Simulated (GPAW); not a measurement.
## TiO2 (Anatase): changed settings of a GW run in GPAW

Aim: change inputs of a GW run on TiO2 (Anatase) and see what moves.

Main program and level: GPAW 26.7.0; LDA and many-body steps on it, plane waves.

## Step 1: The structure

It takes space group I4_1/amd (No. 141, tetragonal). The conventional cell has a = 3.784 Å, b = 3.784 Å, c = 9.515 Å, α = 90.00°, β = 90.00°, γ = 90.00°. Ti has 6 O at 1.93 to 1.98 Å nearest. Nearest to O lie 3 Ti at 1.93 to 1.98 Å. Farther neighbours and most contacts between anions are not listed.

As a file:

```cif
data_structure
_symmetry_space_group_name_H-M 'I4_1/amd:1'
_symmetry_Int_Tables_number 141
_cell_length_a 3.7842
_cell_length_b 3.7842
_cell_length_c 9.5146
_cell_angle_alpha 90.000
_cell_angle_beta 90.000
_cell_angle_gamma 90.000
_cell_volume 136.25
loop_
_atom_site_label
_atom_site_type_symbol
_atom_site_symmetry_multiplicity
_atom_site_Wyckoff_symbol
_atom_site_fract_x
_atom_site_fract_y
_atom_site_fract_z
_atom_site_occupancy
Ti1 Ti 4 a 0.00000 0.00000 0.00000 1
O1 O 8 e 0.00000 0.00000 0.20810 1
```

The cell and positions come from the Crystallography Open Database and are kept as given unless a step says otherwise.

## Step 2: Base

This step: GPAW 26.7.0; G0W0 on LDA, plane waves, PAW.

G0W0 replaces the xc potential by the self-energy, built once from these orbitals. Only a window of levels is corrected, while the sums run over the empty bands that the input names.

Input file run.py:

```python
import json
import numpy as np
from gpaw.mpi import world
from gpaw.response.g0w0 import G0W0

gw = G0W0('full.gpw',
    filename='gw',
    kpts=[0, 4, 10],
    bands=(22, 26),
    ecut=40,
    nbands=39,
    integrate_gamma='WS',
    ppa=True)
gw.calculate()
res = {mode: {k: v for k, v in r.items() if k != 'sigma_eskwn'}
       for mode, r in gw.all_results.items()}

if world.rank == 0:
    with open('result.json', 'w') as f:
        json.dump(res, f, default=lambda x: x.tolist())
```

Started as:

```bash
$ mpirun -n 4 gpaw python run.py
```

Numbers of over 12 decimals in the logs are rounded to 6 here.

The program printed:

```text
Using integrator: PointIntegrator
FrequencyGridDescriptor(from 0.000+0.000j to 0.000+27.211j eV, 2 points)
Nonperiodic BCs:  [False False False]
Using integrator: PointIntegrator
FrequencyGridDescriptor(from 0.000+0.000j to 0.000+27.211j eV, 2 points)
Nonperiodic BCs:  [False False False]
  ___  _ _ _
 |   || | | |
 | | || | | |
 |__ ||_____|
 |___|

BZ k-points: Symmetries present (total): 8

  [... matrices ...]
64 k-points: 4 x 4 x 4 Monkhorst-Pack grid + [1/8,1/8,1/8]
13 k-points in the irreducible part of the Brillouin zone
       k-points in crystal coordinates                weights
   0:     0.00000000    0.00000000    0.00000000          1/64
   1:     0.25000000   -0.25000000    0.00000000          4/64
   2:     0.25000000   -0.25000000    0.25000000          4/64
   3:     0.25000000    0.00000000    0.00000000          8/64
   4:     0.25000000    0.25000000   -0.25000000          2/64
   5:     0.25000000    0.25000000    0.25000000          2/64
   6:     0.50000000    0.00000000    0.25000000          8/64
   7:     0.50000000    0.00000000    0.50000000          4/64
   8:     0.50000000    0.25000000    0.25000000         16/64
   9:     0.50000000    0.25000000    0.50000000          8/64
          ...
  12:     0.50000000    0.50000000    0.50000000          1/64

Distributing spins, k-points and bands (1 x 3 x 4) over 4 processes
Number of blocks: 1

Quasi particle states:
k-points (IBZ indices): [0, 4, 10]
Band range: (22, 26)
  [... matrices ...]
Computational parameters:
Plane wave cut-off: 40 eV
Number of bands: 39
Coulomb cutoff: None
Broadening: 0.1 eV

fxc modes: GW
Kernel: RPA
Using Godby-Needs plasmon-pole approximation:
  Fitting energy: i*E0, E0 = 1.000 Hartree
Summing all q:

Calculating screened Coulomb potential
No Coulomb truncation
FrequencyGridDescriptor(from 0.000+0.000j to 0.000+27.211j eV, 2 points)
Removing empty qpoint cache files...

Calculating chi0 body with:
    Ground state adapter containing:
    Number of spins: 1
    Number of kpoints: 64
    Number of irreducible kpoints: 13
    Number of completely occupied states: 24
    Number of partially occupied states: 24
    Occupied states memory: 12.0 M / cpu

    Linear response parametrization:
    q_c: [0.0, 0.0, 0.0]
    Number of frequency points: 2
    Planewave cutoff: 40.0
    Number of bands: 39
    Number of planewaves: 33
    Broadening (eta): 1e-06
    comm.size: 4
    kncomm.size: 4
    blockcomm.size: 1

    Memory estimate of potentially large arrays:
        chi0_wGG: 0.033234 M / cpu
Integrating chi0 body.

Symmetries of q_c:
    Direct symmetries (Uq -> q): 8
    Indirect symmetries (TUq -> q): 8
In total 16 allowed symmetries.

  [... matrices ...]
13 groups of equivalent kpoints. 79.6875% reduction.

Integral kind: response function
Integrating chi0 head and wings.

Symmetries of q_c:
    Direct symmetries (Uq -> q): 8
    Indirect symmetries (TUq -> q): 8
In total 16 allowed symmetries.

  [... matrices ...]
13 groups of equivalent kpoints. 79.6875% reduction.

Integral kind: response function wings

Calculating chi0 body with:
    Ground state adapter containing:
    Number of spins: 1
    Number of kpoints: 64
    Number of irreducible kpoints: 13
    Number of completely occupied states: 24
    Number of partially occupied states: 24
    Occupied states memory: 12.0 M / cpu

    Linear response parametrization:
[... the further q-points ...]

Results:
f:      Occupation numbers
eps:     KS-eigenvalues [eV]
vxc:     KS vxc [eV]
exx:     Exact exchange [eV]
sigma:   Self-energies [eV]
dsigma:  Self-energy derivatives
Z:       Renormalization factors
qp:      QP-energies [eV]

k-point 0 (0): (0.000, 0.000, 0.000)                GW
band       f     eps     vxc     exx   sigma  dsigma       Z      qp
                                                                   GW
  22   1.000   3.269 -20.473 -25.173   5.067  -0.376   0.727   3.535
  23   1.000   3.269 -20.473 -25.173   5.067  -0.376   0.727   3.535
  24   0.000   5.783 -21.088 -13.009  -4.462  -0.333   0.750   8.495
  25   0.000   6.555 -22.466 -13.423  -5.129  -0.371   0.730   9.410

k-point 1 (4): (0.250, 0.250, -0.250)                GW
band       f     eps     vxc     exx   sigma  dsigma       Z      qp
                                                                   GW
  22   1.000   3.513 -21.348 -25.847   4.981  -0.358   0.736   3.869
  23   1.000   3.513 -21.348 -25.847   4.981  -0.358   0.736   3.869
[...]
k-point 2 (10): (0.500, 0.500, 0.000)                GW
band       f     eps     vxc     exx   sigma  dsigma       Z      qp
                                                                   GW
[...]
23   1.000   3.714 -21.090 -25.674   5.047  -0.365   0.733   4.053
  24   0.000   7.063 -23.044 -13.871  -5.193  -0.384   0.722   9.938
  25   0.000   7.063 -23.044 -13.871  -5.193  -0.384   0.722   9.939
```

Wall time 30 s (4 MPI ranks of Arm Neoverse V2, shared host); peak memory 2 GiB; 1.9 min of CPU time.

This step gave:

```yaml
g0w0_gap_on_the_points_computed: 4.442 eV
least_direct_g0w0_gap_on_the_computed_points: 4.754 eV
z_at_the_valence_top: 0.7328
z_at_the_conduction_bottom: 0.7500
starting_gap_on_the_mesh: 2.069 eV
k_of_the_valence_top: 0.5, 0.5, 0
k_of_the_conduction_bottom: 0, 0, 0
```

The gap on the mesh goes from 2.07 eV to 4.44 eV, a correction of +2.37 eV.

## Step 3: Low response cutoff

Edit run.py of step 2 so:

```diff
@@ -9,3 +9,3 @@
     bands=(22, 26),
-    ecut=40,
+    ecut=10,
     nbands=39,
```

Started as:

```bash
$ mpirun -n 4 gpaw python run.py
```

The program printed:

```text
Using integrator: PointIntegrator
FrequencyGridDescriptor(from 0.000+0.000j to 0.000+27.211j eV, 2 points)
Nonperiodic BCs:  [False False False]
Using integrator: PointIntegrator
FrequencyGridDescriptor(from 0.000+0.000j to 0.000+27.211j eV, 2 points)
Nonperiodic BCs:  [False False False]
  ___  _ _ _
 |   || | | |
 | | || | | |
 |__ ||_____|
 |___|

BZ k-points: Symmetries present (total): 8

  [... matrices ...]
64 k-points: 4 x 4 x 4 Monkhorst-Pack grid + [1/8,1/8,1/8]
13 k-points in the irreducible part of the Brillouin zone
       k-points in crystal coordinates                weights
   0:     0.00000000    0.00000000    0.00000000          1/64
   1:     0.25000000   -0.25000000    0.00000000          4/64
   2:     0.25000000   -0.25000000    0.25000000          4/64
[...]
9:     0.50000000    0.25000000    0.50000000          8/64
          ...
  12:     0.50000000    0.50000000    0.50000000          1/64

Distributing spins, k-points and bands (1 x 3 x 4) over 4 processes
Number of blocks: 1

Quasi particle states:
k-points (IBZ indices): [0, 4, 10]
Band range: (22, 26)
  [... matrices ...]
Computational parameters:
Plane wave cut-off: 10 eV
Number of bands: 39
Coulomb cutoff: None
Broadening: 0.1 eV

fxc modes: GW
Kernel: RPA
Using Godby-Needs plasmon-pole approximation:
  Fitting energy: i*E0, E0 = 1.000 Hartree
Summing all q:

Calculating screened Coulomb potential
No Coulomb truncation
FrequencyGridDescriptor(from 0.000+0.000j to 0.000+27.211j eV, 2 points)
Removing empty qpoint cache files...

Calculating chi0 body with:
    Ground state adapter containing:
    Number of spins: 1
    Number of kpoints: 64
    Number of irreducible kpoints: 13
    Number of completely occupied states: 24
    Number of partially occupied states: 24
[...]
chi0_wGG: 0.000274658 M / cpu
Integrating chi0 body.

Symmetries of q_c:
    Direct symmetries (Uq -> q): 8
    Indirect symmetries (TUq -> q): 8
In total 16 allowed symmetries.

  [... matrices ...]
13 groups of equivalent kpoints. 79.6875% reduction.

Integral kind: response function
Integrating chi0 head and wings.

Symmetries of q_c:
    Direct symmetries (Uq -> q): 8
    Indirect symmetries (TUq -> q): 8
In total 16 allowed symmetries.

  [... matrices ...]
13 groups of equivalent kpoints. 79.6875% reduction.

Integral kind: response function wings

Calculating chi0 body with:
    Ground state adapter containing:
    Number of spins: 1
    Number of kpoints: 64
    Number of irreducible kpoints: 13
    Number of completely occupied states: 24
    Number of partially occupied states: 24
    Occupied states memory: 12.0 M / cpu

    Linear response parametrization:
[... the further q-points ...]

Results:
f:      Occupation numbers
eps:     KS-eigenvalues [eV]
vxc:     KS vxc [eV]
exx:     Exact exchange [eV]
sigma:   Self-energies [eV]
dsigma:  Self-energy derivatives
Z:       Renormalization factors
qp:      QP-energies [eV]

k-point 0 (0): (0.000, 0.000, 0.000)                GW
band       f     eps     vxc     exx   sigma  dsigma       Z      qp
                                                                   GW
  22   1.000   3.269 -20.473 -25.173   3.709  -0.248   0.801   2.475
  23   1.000   3.269 -20.473 -25.173   3.709  -0.248   0.801   2.475
  24   0.000   5.783 -21.088 -13.009  -3.307  -0.244   0.804   9.618
[...]
k-point 1 (4): (0.250, 0.250, -0.250)                GW
band       f     eps     vxc     exx   sigma  dsigma       Z      qp
                                                                   GW
[...]
k-point 2 (10): (0.500, 0.500, 0.000)                GW
band       f     eps     vxc     exx   sigma  dsigma       Z      qp
                                                                   GW
[...]
24   0.000   7.063 -23.044 -13.871  -3.930  -0.269   0.788  11.194
  25   0.000   7.063 -23.044 -13.871  -3.929  -0.269   0.788  11.194
```

Elapsed: 31 s, on 4 MPI ranks; peak memory 2 GiB; 1.9 min of CPU time.

This step gave:

* G0W0 gap on the points computed: 6.587 eV
* least direct G0W0 gap on the computed points: 6.958 eV
* Z at the valence top: 0.8027
* Z at the conduction bottom: 0.8036
* starting gap on the mesh: 2.069 eV
* k of the valence top: 0.5, 0.5, 0
* k of the conduction bottom: 0, 0, 0

## Step 4: Fewer bands

Edit run.py of step 3 so:

```diff
@@ -9,4 +9,4 @@
     bands=(22, 26),
-    ecut=10,
-    nbands=39,
+    ecut=40,
+    nbands=34,
     integrate_gamma='WS',
```

Started as:

```bash
$ mpirun -n 4 gpaw python run.py
```

The program printed:

```text
Using integrator: PointIntegrator
FrequencyGridDescriptor(from 0.000+0.000j to 0.000+27.211j eV, 2 points)
Nonperiodic BCs:  [False False False]
Using integrator: PointIntegrator
FrequencyGridDescriptor(from 0.000+0.000j to 0.000+27.211j eV, 2 points)
Nonperiodic BCs:  [False False False]
  ___  _ _ _
 |   || | | |
 | | || | | |
 |__ ||_____|
 |___|

BZ k-points: Symmetries present (total): 8

  [... matrices ...]
64 k-points: 4 x 4 x 4 Monkhorst-Pack grid + [1/8,1/8,1/8]
13 k-points in the irreducible part of the Brillouin zone
       k-points in crystal coordinates                weights
   0:     0.00000000    0.00000000    0.00000000          1/64
   1:     0.25000000   -0.25000000    0.00000000          4/64
   2:     0.25000000   -0.25000000    0.25000000          4/64
[...]
9:     0.50000000    0.25000000    0.50000000          8/64
          ...
  12:     0.50000000    0.50000000    0.50000000          1/64

Distributing spins, k-points and bands (1 x 3 x 4) over 4 processes
Number of blocks: 1

Quasi particle states:
k-points (IBZ indices): [0, 4, 10]
Band range: (22, 26)
  [... matrices ...]
Computational parameters:
Plane wave cut-off: 40 eV
Number of bands: 34
Coulomb cutoff: None
Broadening: 0.1 eV

fxc modes: GW
Kernel: RPA
Using Godby-Needs plasmon-pole approximation:
  Fitting energy: i*E0, E0 = 1.000 Hartree
Summing all q:

Calculating screened Coulomb potential
No Coulomb truncation
FrequencyGridDescriptor(from 0.000+0.000j to 0.000+27.211j eV, 2 points)
Removing empty qpoint cache files...

Calculating chi0 body with:
    Ground state adapter containing:
    Number of spins: 1
    Number of kpoints: 64
    Number of irreducible kpoints: 13
    Number of completely occupied states: 24
    Number of partially occupied states: 24
[...]
chi0_wGG: 0.033234 M / cpu
Integrating chi0 body.

Symmetries of q_c:
    Direct symmetries (Uq -> q): 8
    Indirect symmetries (TUq -> q): 8
In total 16 allowed symmetries.

  [... matrices ...]
13 groups of equivalent kpoints. 79.6875% reduction.

Integral kind: response function
Integrating chi0 head and wings.

Symmetries of q_c:
    Direct symmetries (Uq -> q): 8
    Indirect symmetries (TUq -> q): 8
In total 16 allowed symmetries.

  [... matrices ...]
13 groups of equivalent kpoints. 79.6875% reduction.

Integral kind: response function wings

Calculating chi0 body with:
    Ground state adapter containing:
    Number of spins: 1
    Number of kpoints: 64
    Number of irreducible kpoints: 13
    Number of completely occupied states: 24
    Number of partially occupied states: 24
    Occupied states memory: 12.0 M / cpu

    Linear response parametrization:
[... the further q-points ...]

Results:
f:      Occupation numbers
eps:     KS-eigenvalues [eV]
vxc:     KS vxc [eV]
exx:     Exact exchange [eV]
sigma:   Self-energies [eV]
dsigma:  Self-energy derivatives
Z:       Renormalization factors
qp:      QP-energies [eV]

k-point 0 (0): (0.000, 0.000, 0.000)                GW
band       f     eps     vxc     exx   sigma  dsigma       Z      qp
                                                                   GW
  22   1.000   3.269 -20.473 -25.173   4.999  -0.402   0.713   3.482
  23   1.000   3.269 -20.473 -25.173   4.999  -0.402   0.713   3.482
  24   0.000   5.783 -21.088 -13.009  -4.359  -0.365   0.733   8.509
[...]
k-point 1 (4): (0.250, 0.250, -0.250)                GW
band       f     eps     vxc     exx   sigma  dsigma       Z      qp
                                                                   GW
[...]
k-point 2 (10): (0.500, 0.500, 0.000)                GW
band       f     eps     vxc     exx   sigma  dsigma       Z      qp
                                                                   GW
[...]
24   0.000   7.063 -23.044 -13.871  -5.092  -0.451   0.689   9.875
  25   0.000   7.063 -23.044 -13.871  -5.092  -0.451   0.689   9.875
```

Wall time 26 s (4 MPI ranks); peak memory 2 GiB; 96 s of CPU time.

Numbers from this step:

```yaml
g0w0_gap_on_the_points_computed: 4.491 eV
least_direct_g0w0_gap_on_the_computed_points: 4.828 eV
z_at_the_valence_top: 0.7225
z_at_the_conduction_bottom: 0.7328
starting_gap_on_the_mesh: 2.069 eV
k_of_the_valence_top: 0.5, 0.5, 0
k_of_the_conduction_bottom: 0, 0, 0
```

(Part 1 of 2 ends here.)

[Paths, hosts, dates, memory and timing lines, banners, echoed tables and standing remarks are left out of the program output.]

[Logs are printed without paths, hosts, clocks, repeated set-up lines and the standing remarks that a program may print on its own settings, such as how far it seeks lower states.]

[Runs of the session that timed out or met a known fault of the program may be left out.]

[Hosts, paths, dates, database ids (printed as entryN), source tags and the programs' standing remarks are cut or masked in the printed files.]
